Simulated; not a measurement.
# Where Br_F puts its levels in the gap of Cs2SiF6 (Fm-3m)

Aim: at which Fermi levels does Br_F in Cs2SiF6 (Fm-3m) change its charge? The model is a cell of 36 host atoms with 1 F taken out and 1 Br put in.

Main program and level: unnamed code; place-levels on PBEsol runs: charge-transition levels and formation energies with image-charge correction and potential alignment at the atomic sites.

**1. Starting point**

The cell holds 36 atoms: 8 Cs, 4 Si, 23 F and 1 Br. Its edges and angles: a = 8.845 Å, b = 8.845 Å, c = 8.845 Å, α = 90.0°, β = 90.0°, γ = 90.0°. It derives from Cs2SiF6 (space group Fm-3m). Nearest the centre at fractional (0.500, 0.807, 0.500): Br16 at 0.00 Å, Si11 at 1.71 Å, F23 at 2.42 Å, F19 at 2.42 Å, F29 at 2.42 Å, F35 at 2.42 Å, Cs2 at 3.17 Å, Cs8 at 3.17 Å.

Screening for the image-charge correction: ε∞ = 2.06, ε0 = 5.66, from a response run on this crystal (DFPT, PBEsol) at that run's own cell.

The cell's shortest repeat is 8.8 Å.

**2. Charge states**

Levels follow from differences of total energies between charge states, each relaxed by itself.

Random displacements of about 0.08 Å break the site symmetry at the start, so that the relaxation can reach a distorted minimum if there is one. Forces are taken at one point at (¼, ¼, ¼). The cell holds 1 electron more than the neutral one, with a uniform background that keeps it neutral on the whole. The electron count is odd, so at least one spin is unpaired; this run locks the moment at 1 μB.

The sampling was tested on the host first: at the k-points planned (1x1x1 shifted 0.25 0.25 0.25) its energy lies 0.000 eV an atom from the dense-mesh value, under the bound of 0.02 eV set for this test; that bounds the host's error, not the defect's.

One of the inputs; charge, spin and start change from state to state.

File qm1_M1.relax/input.yaml:

```yaml
crystal:
  lattice:
    - [8.845254, 0.0, 0.0]
    - [0.0, 8.845254, 0.0]
    - [0.0, 0.0, 8.845254]
  atoms:
    - { symbol: Cs, position: [0.25, 0.25, 0.75] }
    - { symbol: Cs, position: [0.25, 0.75, 0.25] }
    - { symbol: Cs, position: [0.75, 0.25, 0.25] }
    - { symbol: Cs, position: [0.75, 0.75, 0.75] }
    - { symbol: Cs, position: [0.25, 0.25, 0.25] }
    - { symbol: Cs, position: [0.25, 0.75, 0.75] }
    - { symbol: Cs, position: [0.75, 0.25, 0.75] }
    - { symbol: Cs, position: [0.75, 0.75, 0.25] }
    - { symbol: Si, position: [0.0, 0.0, 0.0] }
    - { symbol: Si, position: [0.0, 0.5, 0.5] }
    - { symbol: Si, position: [0.5, 0.0, 0.5] }
    - { symbol: Si, position: [0.5, 0.5, 0.0] }
    - { symbol: F, position: [0.0, 0.30692113, 0.5] }
    - { symbol: F, position: [0.0, 0.80692113, 0.0] }
    - { symbol: F, position: [0.5, 0.30692113, 0.0] }
    - { symbol: F, position: [0.5, 0.80692113, 0.5] }
    - { symbol: F, position: [0.0, 0.0, 0.19307887] }
    - { symbol: F, position: [0.0, 0.5, 0.69307887] }
    - { symbol: F, position: [0.5, 0.0, 0.69307887] }
    - { symbol: F, position: [0.5, 0.5, 0.19307887] }
    - { symbol: F, position: [0.0, 0.0, 0.80692113] }
    - { symbol: F, position: [0.0, 0.5, 0.30692113] }
    - { symbol: F, position: [0.5, 0.0, 0.30692113] }
    - { symbol: F, position: [0.5, 0.5, 0.80692113] }
    - { symbol: F, position: [0.0, 0.19307887, 0.0] }
    - { symbol: F, position: [0.0, 0.69307887, 0.5] }
    - { symbol: F, position: [0.5, 0.19307887, 0.5] }
    - { symbol: F, position: [0.5, 0.69307887, 0.0] }
    - { symbol: F, position: [0.30692113, 0.0, 0.5] }
    - { symbol: F, position: [0.30692113, 0.5, 0.0] }
    - { symbol: F, position: [0.80692113, 0.0, 0.0] }
    - { symbol: F, position: [0.80692113, 0.5, 0.5] }
    - { symbol: F, position: [0.19307887, 0.0, 0.0] }
    - { symbol: F, position: [0.19307887, 0.5, 0.5] }
    - { symbol: F, position: [0.69307887, 0.0, 0.5] }
    - { symbol: F, position: [0.69307887, 0.5, 0.0] }
  supercell: [1, 1, 1]
  defects: [{ substitution: { at: 15, symbol: Br } }]
total_charge: -1
basis:
  ecutwfc: 420
  xc_grid: 2
hamiltonian:
  xc: pbesol
kpoints:
  mp_grid: { grid: [1, 1, 1], shift: [0.25, 0.25, 0.25] }
magnetization:
  spin_polarized: true
  initial_magnetization: 1
  spin_locking: { lock_magnetization: hard }
scf:
  occupations: { method: fixed }
  max_iter: 100
output:
  forces: true
  charged_corrections: { epsilon: 2.06, static_epsilon: 5.66 }
relax:
  f_tol: 0.02
  max_steps: 80
  random_displacement: { amplitude: 0.08, seed: 3941 }
checkpoint:
  write: "../qm1_M1.relax.run"
  compress: false
  write_wavefunctions: true
  write_every: 100000
```

Run with:

```
$ dft run input.yaml --threads 4 --pin off --max-ram 13189MiB --backend cpu --events-out ev --progress --plain --runs-dir out
```

The run of this state that the levels use, under PBEsol:

File qm1_M1.point/input.yaml:

```yaml
crystal:
  checkpoint: "../qm1_M1.relax.run"
  host: checkpoint
total_charge: -1
basis:
  ecutwfc: 420
  xc_grid: 2
hamiltonian:
  xc: pbesol
kpoints:
  mp_grid: { grid: [1, 1, 1], shift: [0.25, 0.25, 0.25] }
magnetization:
  spin_polarized: true
  initial_magnetization: 1
  spin_locking: { lock_magnetization: hard }
scf:
  occupations: { method: fermi_dirac, width: 0.01 }
  max_iter: 100
output:
  forces: true
  eigenvalues: true
  charged_corrections:
    epsilon: 2.06
    static_epsilon: 5.66
    defect_position: [0.5, 0.806992, 0.5]
  eigenstates: { localisation: true }
  populations: true
  efg: {}
  band_densities: [{ bands: [v1, v1] }, { bands: [c1, c1] }]
  write_density: true
  write_potential: true
  volumetric_format: npy
  elf: true
checkpoint:
  read: "../qm1_M1.relax.run"
  write: "../qm1_M1.point.run"
  compress: false
  write_wavefunctions: false
  write_every: 100000
```

Relaxations under PBEsol at one point at (¼, ¼, ¼); times on 4 threads of Arm Neoverse V2, shared host:

```
charge  moment (μB)  occupations        outcome  steps  largest displacement against the far atoms (Å)     time
    −1            1        fixed      converged     13                                            1.59     97 s
     0            0        fixed      converged      7                                            0.78     25 s
    +1            1        fixed  not converged      -                                               -     59 s
    +1            1  fermi-dirac      converged     15                                            1.70  2.8 min
```

Single points under PBEsol at one point at (¼, ¼, ¼); times on 4 threads of Arm Neoverse V2, shared host:

```
charge  moment (μB)  occupations    outcome   time
    −1            1  fermi-dirac  converged   13 s
     0            0  fermi-dirac  converged  5.5 s
    +1            1  fermi-dirac  converged   12 s
```

Distances (Å) from Br16 to the nearest atoms after relaxation with PBEsol:

```
charge  moment (μB)       1.      2.      3.      4.       5.       6.
    −1            1   F 3.00  F 3.00  F 3.00  F 3.00  Cs 3.33  Cs 3.33
     0            0  Si 2.48  F 2.96  F 2.96  F 2.96   F 2.96  Cs 3.32
    +1            1   F 2.65  F 2.97  F 2.98  F 3.09   F 3.39  Si 3.41
```

**3. Levels against the band edges, PBEsol, one point at (¼, ¼, ¼)**

A charged cell interacts with its images and the background, and its potential has another zero than the host's. place-levels removes the first by a point-charge model, screened by the static dielectric constant since the ions have relaxed around the charge, and the second by comparing potentials at atoms far from the defect.

The host is a run of the defect-free crystal in the same cutoffs, grids and k-points, so that basis and sampling errors cancel in part in the differences. Its band edges come from a run of the primitive cell that searches the zone for them. Chemical potentials are energies per atom of F (F2 molecule) and Br (solid Br2 (Cmce)), run with the same functional and cutoff.

File levels.point.yaml:

```yaml
host:
  run: host.point.run
  levels_from: { run: edges.point.run }
states: [qm1_M1.point.run, q0.point.run, qp1_M1.point.run]
geometry_from:
  qm1_M1.point.run: qm1_M1.relax.run
  q0.point.run: q0.relax.run
  qp1_M1.point.run: qp1_M1.relax_smeared.run
  host.point.run: host.relax.run
chemical_potentials:
  F:
    energy: -797.642924
    dataset: <sha256 of the dataset>
  Br:
    energy: -2736.47272
    dataset: "<sha256 of the dataset>"
epsilon: 2.06
static_epsilon: 5.66
vertical:
  - { from: qm1_M1.point.run, to: qm1_M1.point_neutral.run }
  - { from: qp1_M1.point.run, to: qp1_M1.point_neutral.run }
```

Run with:

```
$ dft place-levels levels.point.yaml -- --threads 4 --pin off --max-ram 13189MiB
```

Numbers of over 12 decimals in the logs are rounded to 6 here.

What it wrote:

```text
[... repeated set-up lines and file paths are left out, and long positions are rounded to six places ...]
(+1/0) 0.941 eV above the valence edge, 6.270 eV under the conduction edge
(0/-1) 7.430 eV above the valence edge, in the conduction band
formation energy of charge +1: +2.412 eV with the Fermi level at the valence edge
formation energy of charge 0: +3.353 eV with the Fermi level at the valence edge
formation energy of charge -1: +10.783 eV with the Fermi level at the valence edge
vertical -1 to 0: no energy, since no alignment is typed
  the change from vertical[0].from (qm1_M1.point.run) to vertical[0].to (qm1_M1.point_neutral.run): by its spins about the atoms it stands at 0.499 0.009 0.499, with an rms radius of about 1.9 Å (1.1 1.1 1.1 Å across the planes of the cell's vectors); [...]
vertical +1 to 0: no energy, since no alignment is typed
  the change from vertical[1].from (qp1_M1.point.run) to vertical[1].to (qp1_M1.point_neutral.run): by its potential at epsilon 2.06 it stands at 0.525 0.643 0.500, with an rms radius of about 1.9 Å (1.5 0.7 0.9 Å across the planes of the cell's vectors); [...]
  edges by pbesol of host.levels_from (edges.point.run), its mesh sampled to repeats of 37.53 Å (the valence edge +0.010 eV and the conduction edge -0.642 eV from those of the host's own run), gap 7.211 eV; the host is sampled to repeats of 12.51 Å
  the defect's cells are sampled to repeats of 12.51 Å, like sampling
  charge +1: -68368.6929 eV with its correction of +0.621 eV, at epsilon 5.66, aligned at sites: +0.2132 eV, mean over 21 atomic sites at or beyond 4.42 Å from the host's site at [0.5000, 0.8069, 0.5000] by the defect at [0.5000, 0.8070, 0.5000], with [...]
  charge 0: +0.000 eV for its dipole among its images, +0.000 omitted
  charge -1: -68358.6060 eV with its correction of +0.119 eV, at epsilon 5.66, aligned at sites: +0.2891 eV, mean over 21 atomic sites at or beyond 4.42 Å from the host's site at [0.5000, 0.8069, 0.5000] by the defect at [0.5000, 0.8070, 0.5000], with [...]
  of states[2] (qp1_M1.point.run): its alignment with the host at atomic sites is doubtful: the mean over the far sites moves by +0.0804 eV from their farther parts to their nearer, more than 0.05 eV. [...]
  of states[1] (q0.point.run): its displacements don't fall off away from the defect: farther atoms stand 0.074 Å off the host's places. [...]
  of states[0] (qm1_M1.point.run): its alignment with the host at atomic sites is doubtful: the mean over the far sites moves by -0.0605 eV from their farther parts to their nearer, more than 0.05 eV. [...]
  of vertical[0].from (qm1_M1.point.run): its displacements don't fall off away from the defect: farther atoms stand 0.067 Å off the host's places. [...]
  of vertical[0].to (qm1_M1.point_neutral.run): its displacements don't fall off away from the defect: farther atoms stand 0.067 Å off the host's places. [...]
  of vertical[1].from (qp1_M1.point.run): its displacements don't fall off away from the defect: farther atoms stand 0.091 Å off the host's places. [...]
  of vertical[1].to (qp1_M1.point_neutral.run): its displacements don't fall off away from the defect: farther atoms stand 0.091 Å off the host's places. [...]
```

Elapsed: 0.27 s, on 4 threads of Arm Neoverse V2, shared host.

Under PBEsol the gap is 7.21 eV, (+1/0) 0.94, (0/−1) 7.43 (outside the gap) eV.

Levels between the charges placed, in eV above the valence top:

```
        gap (eV)  (+1/0)  (0/−1)
PBEsol      7.21    0.94    7.43
```

Corrections by state:

```
charge  moment (μB)  image terms and alignment (eV)  band filling (eV)  ε used  over the lowest of its charge, as the program ranks them, band filling apart (eV)
    +1          1.0                           0.621                  -    5.66                                                                              0.000
     0          0.0                           0.000                  -       -                                                                              0.000
    −1          1.0                           0.119                  -    5.66                                                                              0.000
```

The charged structures listed were also run neutral, and place-levels reads from each pair, by the potential or the spins, how wide the charge is by which they differ; that can be the carrier of either run.

```
charge  rms radius (Å)  spread where it is widest against the cell (Å)  wide from (Å)  reading
    +1             1.9                                            1.46           1.53   narrow
    −1             1.9                                            1.11           1.53   narrow
```

The neutral runs of these pairs need not share the spin of the lowest neutral state, and very wide values only mean spread over the cell.

From the program's caveats on the states, each cut to its opening words:

- charge +1 (1 μB): its alignment with the host at atomic sites is doubtful: the mean over the far sites moves by +0.0804 eV from their farther parts to their nearer, more than [...]
- charge +1 (1 μB): its displacements don't fall off away from the defect: farther atoms stand 0.091 Å off the host's places
- charge 0: its displacements don't fall off away from the defect: farther atoms stand 0.074 Å off the host's places
- charge −1 (1 μB): its alignment with the host at atomic sites is doubtful: the mean over the far sites moves by -0.0605 eV from their farther parts to their nearer, more than [...]
- charge −1 (1 μB): its displacements don't fall off away from the defect: farther atoms stand 0.067 Å off the host's places
- charge −1 (1 μB): flagged: stability check not made

Chemical potentials of the elements' reference phases, run alike. Formation energy by charge state (elemental references; gap 7.21 eV):

```
charge  at valence top (eV)  at conduction bottom (eV)  correction included (eV)
    +1                 2.41                       9.62                      0.62
     0                 3.35                       3.35                      0.00
    −1                10.78                       3.57                      0.12
```

Fermi level (eV), lowest formation energy (eV) and a bar from the least value:
```
     0.00       2.41 
     0.65       3.07 #####################
     1.31       3.35 ##############################
     1.96       3.35 ##############################
     2.62       3.35 ##############################
     3.27       3.35 ##############################
     3.94       3.35 ##############################
     4.59       3.35 ##############################
     5.25       3.35 ##############################
     5.90       3.35 ##############################
     6.56       3.35 ##############################
     7.21       3.35 ##############################
```

**4. Levels against the band edges, PBEsol, k-mesh 1x1x1 Gamma**

The energy is taken again at the zone centre alone, on the same structure.

File qm1_M1.s0/input.yaml:

```yaml
crystal:
  checkpoint: "../qm1_M1.relax.run"
  host: checkpoint
total_charge: -1
basis:
  ecutwfc: 420
  xc_grid: 2
hamiltonian:
  xc: pbesol
kpoints:
  mp_grid: { grid: [1, 1, 1] }
magnetization:
  spin_polarized: true
  initial_magnetization: 1
  spin_locking: { lock_magnetization: hard }
scf:
  occupations: { method: fermi_dirac, width: 0.01 }
  max_iter: 100
output:
  forces: true
  eigenvalues: true
  charged_corrections:
    epsilon: 2.06
    static_epsilon: 5.66
    defect_position: [0.5, 0.806992, 0.5]
checkpoint:
  read: "../qm1_M1.relax.run"
  write: "../qm1_M1.s0.run"
  compress: false
  write_wavefunctions: false
  write_every: 100000
```

The job ended after 8.1 s (4 threads; peak memory 1 GiB).

File levels.s0.yaml:

```yaml
host:
  run: host.s0.run
  levels_from: { run: edges.s0.run }
states: [qm1_M1.s0.run, q0.s0.run, qp1_M1.s0.run]
geometry_from:
  qm1_M1.s0.run: qm1_M1.relax.run
  q0.s0.run: q0.relax.run
  qp1_M1.s0.run: qp1_M1.relax_smeared.run
  host.s0.run: host.relax.run
chemical_potentials:
  F:
    energy: -797.642924
    dataset: <sha256 of the dataset>
  Br:
    energy: -2736.47272
    dataset: "<sha256 of the dataset>"
```

Run with:

```
$ dft place-levels levels.s0.yaml -- --threads 4 --pin off --max-ram 13189MiB
```

What it wrote:

```text
(+1/0) 0.947 eV above the valence edge, 6.264 eV under the conduction edge
(0/-1) 7.317 eV above the valence edge, in the conduction band
formation energy of charge +1: +2.406 eV with the Fermi level at the valence edge
formation energy of charge 0: +3.353 eV with the Fermi level at the valence edge
formation energy of charge -1: +10.670 eV with the Fermi level at the valence edge
  edges by pbesol of host.levels_from (edges.s0.run), its mesh sampled to repeats of 37.53 Å (the valence edge +0.003 eV and the conduction edge -0.002 eV from those of the host's own run), gap 7.211 eV; the host is sampled to repeats of 8.85 Å
[... the lines on each state left out ...]
```

Wall time 0.16 s (4 threads).

Under PBEsol the gap is 7.21 eV, (+1/0) 0.95, (0/−1) 7.32 (outside the gap) eV; the stage before (PBEsol, at other k-points) gave a gap of 7.21 eV and levels within 0.11 eV of these.

**5. place-levels, PBEsol, k-mesh 1x1x1 zone corner**

The energy is taken again at a 1×1×1 shifted mesh, on the same structure.

qm1_M1.s1/input.yaml, as its differences from qm1_M1.s0/input.yaml of step 4:

```diff
@@ -10,3 +10,3 @@
 kpoints:
-  mp_grid: { grid: [1, 1, 1] }
+  mp_grid: { grid: [1, 1, 1], shift: [0.5, 0.5, 0.5] }
 magnetization:
@@ -27,3 +27,3 @@
   read: "../qm1_M1.relax.run"
-  write: "../qm1_M1.s0.run"
+  write: "../qm1_M1.s1.run"
   compress: false
```

It took 6.8 s on 4 threads; peak memory 1.3 GiB.

File levels.s1.yaml:

```yaml
host:
  run: host.s1.run
  levels_from: { run: edges.s1.run }
states: [qm1_M1.s1.run, q0.s1.run, qp1_M1.s1.run]
geometry_from:
  qm1_M1.s1.run: qm1_M1.relax.run
  q0.s1.run: q0.relax.run
  qp1_M1.s1.run: qp1_M1.relax_smeared.run
  host.s1.run: host.relax.run
chemical_potentials:
  F:
    energy: -797.642924
    dataset: <sha256 of the dataset>
  Br:
    energy: -2736.47272
    dataset: "<sha256 of the dataset>"
```

Run with:

```
$ dft place-levels levels.s1.yaml -- --threads 4 --pin off --max-ram 13189MiB
```

What it wrote:

```text
(+1/0) 0.977 eV above the valence edge, 6.234 eV under the conduction edge
(0/-1) 7.494 eV above the valence edge, in the conduction band
formation energy of charge +1: +2.416 eV with the Fermi level at the valence edge
formation energy of charge 0: +3.392 eV with the Fermi level at the valence edge
formation energy of charge -1: +10.886 eV with the Fermi level at the valence edge
[...]
[... the lines on each state left out ...]
```

It took 0.16 s on 4 threads.

Under PBEsol the gap is 7.21 eV, (+1/0) 0.98, (0/−1) 7.49 (outside the gap) eV; the stage before (PBEsol, at other k-points) gave a gap of 7.21 eV and levels within 0.18 eV of these.

**6. Levels against the band edges, PBEsol, k-mesh 2x2x2 Gamma**

The energy is taken again at a 2×2×2 Γ-centred mesh, on the same structure.

qm1_M1.s2/input.yaml, as its differences from qm1_M1.s1/input.yaml of step 5:

```diff
@@ -10,3 +10,3 @@
 kpoints:
-  mp_grid: { grid: [1, 1, 1], shift: [0.5, 0.5, 0.5] }
+  mp_grid: { grid: [2, 2, 2] }
 magnetization:
@@ -27,3 +27,3 @@
   read: "../qm1_M1.relax.run"
-  write: "../qm1_M1.s1.run"
+  write: "../qm1_M1.s2.run"
   compress: false
```

Elapsed: 41 s, on 4 threads; peak memory 3.2 GiB.

File levels.s2.yaml:

```yaml
host:
  run: host.s2.run
  levels_from: { run: edges.s2.run }
states: [qm1_M1.s2.run, q0.s2.run, qp1_M1.s2.run]
geometry_from:
  qm1_M1.s2.run: qm1_M1.relax.run
  q0.s2.run: q0.relax.run
  qp1_M1.s2.run: qp1_M1.relax_smeared.run
  host.s2.run: host.relax.run
chemical_potentials:
  F:
    energy: -797.642924
    dataset: <sha256 of the dataset>
  Br:
    energy: -2736.47272
    dataset: "<sha256 of the dataset>"
```

Run with:

```
$ dft place-levels levels.s2.yaml -- --threads 4 --pin off --max-ram 13189MiB
```

What it wrote:

```text
(+1/0) 0.939 eV above the valence edge, 6.271 eV under the conduction edge
(0/-1) 7.430 eV above the valence edge, in the conduction band
formation energy of charge +1: +2.414 eV with the Fermi level at the valence edge
formation energy of charge 0: +3.353 eV with the Fermi level at the valence edge
formation energy of charge -1: +10.783 eV with the Fermi level at the valence edge
[...]
[... the lines on each state left out ...]
```

It took 0.17 s on 4 threads.

Under PBEsol the gap is 7.21 eV, (+1/0) 0.94, (0/−1) 7.43 (outside the gap) eV; the stage before (PBEsol, at other k-points) gave a gap of 7.21 eV and levels within 0.06 eV of these.

[end of part 1 of 2]

[Logs are printed without paths, hosts, clocks, repeated set-up lines and the standing remarks that a program may print on its own settings, such as how far it seeks lower states.]

[Hosts, paths, dates, database ids (printed as entryN), source tags and the programs' standing remarks are cut or masked in the printed files.]

[Where a table of states has a column of steps, it counts the stored structures, which are thinned; the runs took as many ionic steps or more.]

[A defect's name tells the site on which it was built; relaxed atoms can leave that site.]

[For some hosts the program warned that the k-mesh of the response run may be too coarse for force constants and the static dielectric constant; such warnings are not shown here.]
